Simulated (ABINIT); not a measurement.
# CaS (Oldhamite): G0W0 in ABINIT against the wavefunction cutoff in GW, part 2 of 2

Aim: move the wavefunction cutoff in GW of a G0W0 run on CaS (Oldhamite) over a wide range.

ABINIT 10.8.3; LDA and many-body steps on it, plane waves. Known limits of the many-body steps: not at the basis limit; coarse k mesh.

So far. Step 2 (Screening, 4×4×4 mesh, 34 bands, screening to 106.1 eV): Local fields lower ε∞ by 15 %. On a Γ-centred mesh this coarse the value itself is usually too large, while a short band sum pulls it down. Step 5 (15 Ha): The gap on the mesh goes from 2.14 eV to 4.14 eV, a correction of +2.00 eV.

The database entry behind the starting cell differs from later determinations by our own check (0.1 to 0.3 % short, probably kX units), so it need not match the best structure at ambient conditions.

## Step 6: Screening, 4×4×4 mesh, 34 bands, screening to 106.1 eV

This step: RPA screening on LDA, plane waves, norm-conserving pseudopotentials.

run.abi

```
acell 3*1.0 Angstrom
rprim 
  -0.000000000000 2.843000000000 2.843000000000
  2.843000000000 -0.000000000000 2.843000000000
  2.843000000000 2.843000000000 -0.000000000000
ntypat 2
znucl 20 16
natom 2
typat 1 2
xred 
  0.000000000000 0.000000000000 0.000000000000
  0.500000000000 0.500000000000 0.500000000000
pp_dirpath "pseudos"
pseudos "Ca.upf, S.upf"
ecut 30
ngkpt 4 4 4
nshiftk 1
shiftk 0 0 0
kptopt 1
chksymbreak 0
istwfk *1
occopt 1
irdwfk 1
optdriver 3
nband 34
ecuteps 3.9
inclvkb 2
awtr 1
symchi 1
ecutwfn 22.5
indata_prefix "in"
outdata_prefix "out"
tmpdata_prefix "tmp"
```

Started as:

```
OMP_NUM_THREADS=1 mpirun -n 4 abinit run.abi > log
```

The program printed:

```text
.Version 10.8.3 of ABINIT. v10.8.2 released Aug 2026.

 Symmetries : space group Fm -3 m (#225); Bravais cF (face-center cubic)
[... echo of the input left out ...]
== DATASET  1 ==================================================================
-   mpi_nproc: 4, omp_nthreads: 1 (-1 if OMP is not activated)

--- !DatasetInfo
iteration_state: {dtset: 1, }
dimensions: {natom: 2, nkpt: 8, mband: 34, nsppol: 1, nspinor: 1, nspden: 1, mpw: 1604, }
cutoff_energies: {ecut:  22.5, pawecutdg:  -1.0, }
[...]
--------------------------------------------------------------------------------
[... chi0 elements left out ...]
 For q-point:  0.000010 0.000020 0.000030
  dielectric constant =   5.4256
  dielectric constant without local fields =   6.3368

  Average fulfillment of the sum rule on Im[epsilon] for q-point    1 :     46.54  [%]
[... wings left out ...]
  q-point number  2        q = ( 0.250000, 0.000000, 0.000000) [r.l.u.]
--------------------------------------------------------------------------------
[... chi0 elements left out ...]
  Average fulfillment of the sum rule on Im[epsilon] for q-point    2 :     67.14  [%]

 [... 6 further q-points ...]
```

Wall time 9.3 s (4 MPI ranks of Arm Neoverse N1, shared host); peak memory 0.39 GiB; 36 s of CPU time.

Numbers from this step:

```
ε∞ with local fields, on this mesh, along the program's q direction : 5.426
the same without local fields                                       : 6.337
plasma frequency                                                    : 21.91 eV
plane waves in the screening matrix                                 : 113
```

## Step 7: 22.5 Ha

This step: G0W0 on LDA, plane waves, norm-conserving pseudopotentials.

run.abi: that of step 6 with these lines changed.

```diff
@@ -23,8 +23,17 @@
 irdwfk 1
-optdriver 3
+optdriver 4
 nband 34
+gwcalctyp 0
+ecutsigx 22.5
+symsigma 1
+nkptgw 2
+kptgw 
+  0.0000000000 0.0000000000 0.0000000000
+  0.5000000000 0.5000000000 0.0000000000
+bdgw 
+  6 12
+  7 10
 ecuteps 3.9
-inclvkb 2
-awtr 1
-symchi 1
+irdscr 1
+ppmodel 1
 ecutwfn 22.5
```

The program printed:

```text
.Version 10.8.3 of ABINIT. v10.8.2 released Aug 2026.

 Symmetries : space group Fm -3 m (#225); Bravais cF (face-center cubic)
[... echo of the input left out ...]
== DATASET  1 ==================================================================
-   mpi_nproc: 4, omp_nthreads: 1 (-1 if OMP is not activated)

--- !DatasetInfo
iteration_state: {dtset: 1, }
dimensions: {natom: 2, nkpt: 8, mband: 34, nsppol: 1, nspinor: 1, nspden: 1, mpw: 1604, }
cutoff_energies: {ecut:  22.5, pawecutdg:  -1.0, }
[...]
Band     E0 <VxcDFT>   SigX SigC(E0)      Z dSigC/dE  Sig(E)    E-E0       E
[...]
9   6.144 -10.499  -5.426  -3.297   0.820  -0.219  -9.042   1.457   7.601
       10   9.468 -15.088  -8.106  -3.808   0.806  -0.240 -12.528   2.560  12.028

== END DATASET(S) ==============================================================
================================================================================

 -outvars: echo values of variables after computation  --------
           etotal      0.0000000000E+00
            nband          34
             nkpt           8
          spgroup         225
 [... the other variables as echoed above ...]

 Calculation completed.
```

It took 5 s on 4 MPI ranks; peak memory 0.42 GiB; 19 s of CPU time.

This step gave:

```
G0W0 gap on the points computed              : 4.132 eV
starting gap on the mesh                     : 2.141 eV
k of the valence top                         : 0, 0, 0
k of the conduction bottom                   : 0.5, 0.5, 0
least direct G0W0 gap on the computed points : 5.055 eV
```

Against the run before, the gap moves by −0.009 eV.

## Step 8: Screening, 4×4×4 mesh, 34 bands, screening to 106.1 eV

This step: RPA screening on LDA, plane waves, norm-conserving pseudopotentials.

run.abi: that of step 7 with these lines changed.

```diff
@@ -23,18 +23,8 @@
 irdwfk 1
-optdriver 4
+optdriver 3
 nband 34
-gwcalctyp 0
-ecutsigx 22.5
-symsigma 1
-nkptgw 2
-kptgw 
-  0.0000000000 0.0000000000 0.0000000000
-  0.5000000000 0.5000000000 0.0000000000
-bdgw 
-  6 12
-  7 10
 ecuteps 3.9
-irdscr 1
-ppmodel 1
-ecutwfn 22.5
+inclvkb 2
+awtr 1
+symchi 1
 indata_prefix "in"
```

The program printed:

```text
.Version 10.8.3 of ABINIT. v10.8.2 released Aug 2026.

 Symmetries : space group Fm -3 m (#225); Bravais cF (face-center cubic)
[... echo of the input left out ...]
== DATASET  1 ==================================================================
-   mpi_nproc: 4, omp_nthreads: 1 (-1 if OMP is not activated)

--- !DatasetInfo
iteration_state: {dtset: 1, }
dimensions: {natom: 2, nkpt: 8, mband: 34, nsppol: 1, nspinor: 1, nspden: 1, mpw: 2468, }
cutoff_energies: {ecut:  30.0, pawecutdg:  -1.0, }
[...]
--------------------------------------------------------------------------------
[... chi0 elements left out ...]
 For q-point:  0.000010 0.000020 0.000030
  dielectric constant =   5.4258
  dielectric constant without local fields =   6.3371

  Average fulfillment of the sum rule on Im[epsilon] for q-point    1 :     46.55  [%]
[... wings left out ...]
  q-point number  2        q = ( 0.250000, 0.000000, 0.000000) [r.l.u.]
--------------------------------------------------------------------------------
[... chi0 elements left out ...]
  Average fulfillment of the sum rule on Im[epsilon] for q-point    2 :     67.14  [%]

 [... 6 further q-points ...]
```

Run time: 12 s. Hardware: 4 MPI ranks; peak memory 0.43 GiB; 42 s of CPU time.

Numbers from this step:

```
ε∞ with local fields, on this mesh, along the program's q direction : 5.426
the same without local fields                                       : 6.337
plasma frequency                                                    : 21.91 eV
plane waves in the screening matrix                                 : 113
```

## Step 9: 30 Ha

This step: G0W0 on LDA, plane waves, norm-conserving pseudopotentials.

run.abi: that of step 8 with these lines changed.

```diff
@@ -23,8 +23,17 @@
 irdwfk 1
-optdriver 3
+optdriver 4
 nband 34
+gwcalctyp 0
+ecutsigx 30
+symsigma 1
+nkptgw 2
+kptgw 
+  0.0000000000 0.0000000000 0.0000000000
+  0.5000000000 0.5000000000 0.0000000000
+bdgw 
+  6 12
+  7 10
 ecuteps 3.9
-inclvkb 2
-awtr 1
-symchi 1
+irdscr 1
+ppmodel 1
 indata_prefix "in"
```

The program printed:

```text
.Version 10.8.3 of ABINIT. v10.8.2 released Aug 2026.

 Symmetries : space group Fm -3 m (#225); Bravais cF (face-center cubic)
[... echo of the input left out ...]
== DATASET  1 ==================================================================
-   mpi_nproc: 4, omp_nthreads: 1 (-1 if OMP is not activated)

--- !DatasetInfo
iteration_state: {dtset: 1, }
dimensions: {natom: 2, nkpt: 8, mband: 34, nsppol: 1, nspinor: 1, nspden: 1, mpw: 2468, }
cutoff_energies: {ecut:  30.0, pawecutdg:  -1.0, }
[...]
Band     E0 <VxcDFT>   SigX SigC(E0)      Z dSigC/dE  Sig(E)    E-E0       E
[...]
9   6.144 -10.499  -5.428  -3.297   0.820  -0.219  -9.044   1.455   7.599
       10   9.468 -15.088  -8.111  -3.810   0.806  -0.240 -12.534   2.554  12.022

== END DATASET(S) ==============================================================
================================================================================

 -outvars: echo values of variables after computation  --------
           etotal      0.0000000000E+00
            nband          34
             nkpt           8
          spgroup         225
 [... the other variables as echoed above ...]

 Calculation completed.
```

The job ended after 5.6 s (4 MPI ranks; peak memory 0.29 GiB).

Numbers from this step:

| Property | Result |
| --- | --- |
| G0W0 gap on the points computed | 4.130 eV |
| starting gap on the mesh | 2.141 eV |
| k of the valence top | 0, 0, 0 |
| k of the conduction bottom | 0.5, 0.5, 0 |
| least direct G0W0 gap on the computed points | 5.053 eV |

Against the run before, the gap moves by −0.002 eV.

## Step 10: The runs together

Times are wall times on 4 MPI ranks of Arm Neoverse N1, shared host. The host was busy with other work, so they are no guide to cost. A run's time includes the screening step that it read.

| run | mesh | bands | screening cutoff (eV) | DFT gap (eV) | gap on the mesh (eV) | direct (eV) | ε∞ used | time |
| --- | --- | --- | --- | --- | --- | --- | --- | --- |
| 9 Ha | 4×4×4 | 34 | 106.1 | 2.141 | 4.157 | 5.069 | 5.47 | 10 s |
| 15 Ha | 4×4×4 | 34 | 106.1 | 2.141 | 4.141 | 5.062 | 5.43 | 10 s |
| 22.5 Ha | 4×4×4 | 34 | 106.1 | 2.141 | 4.132 | 5.055 | 5.43 | 14 s |
| 30 Ha | 4×4×4 | 34 | 106.1 | 2.141 | 4.130 | 5.053 | 5.43 | 17 s |

## Step 11: Results

```
9 Ha         : 4.157 eV
15 Ha        : 4.141 eV
22.5 Ha      : 4.132 eV
30 Ha        : 4.130 eV
known limits : not at the basis limit; coarse k mesh
```

What this shows: The setting moved: wavefunction cutoff in GW. From 9 Ha to 30 Ha the gap moves by −0.03 eV. It holds to 0.03 eV from 9 Ha on. Bands and screening cutoff are coupled, so a series along one setting does not show full convergence. The exchange cutoff follows the wavefunction cutoff here. Bands and cutoff are finite, so the gap is not at the basis limit. The miss can reach some tenths of an eV and take either sign; the mesh is an error of its own. In the G0W0 runs levels were corrected at 2 k points alone, so a gap called «on the mesh» is the least over those, and an edge elsewhere would be missed. The 4×4×4 mesh is coarse for this cell, which bears on the long-range parts of exchange and screening.

[Paths, hosts, dates, memory and timing lines, banners, echoed tables and standing remarks are left out of the program output.]

[Logs are printed without paths, hosts, clocks, repeated set-up lines and the standing remarks that a program may print on its own settings, such as how far it seeks lower states.]

[Runs of the session that timed out or met a known fault of the program may be left out.]

[Hosts, paths, dates, database ids (printed as entryN), source tags and the programs' standing remarks are cut or masked in the printed files.]

[G0W0 gaps are taken among the corrected bands and points alone; a level outside them can change the order at an edge.]

[Where the unnamed code stands beside ABINIT at settings called matched, ABINIT's density can come from a denser mesh and the files from another edition; pairs whose starting gaps differed by over 0.03 eV were left out, so agreement reads better than it is.]
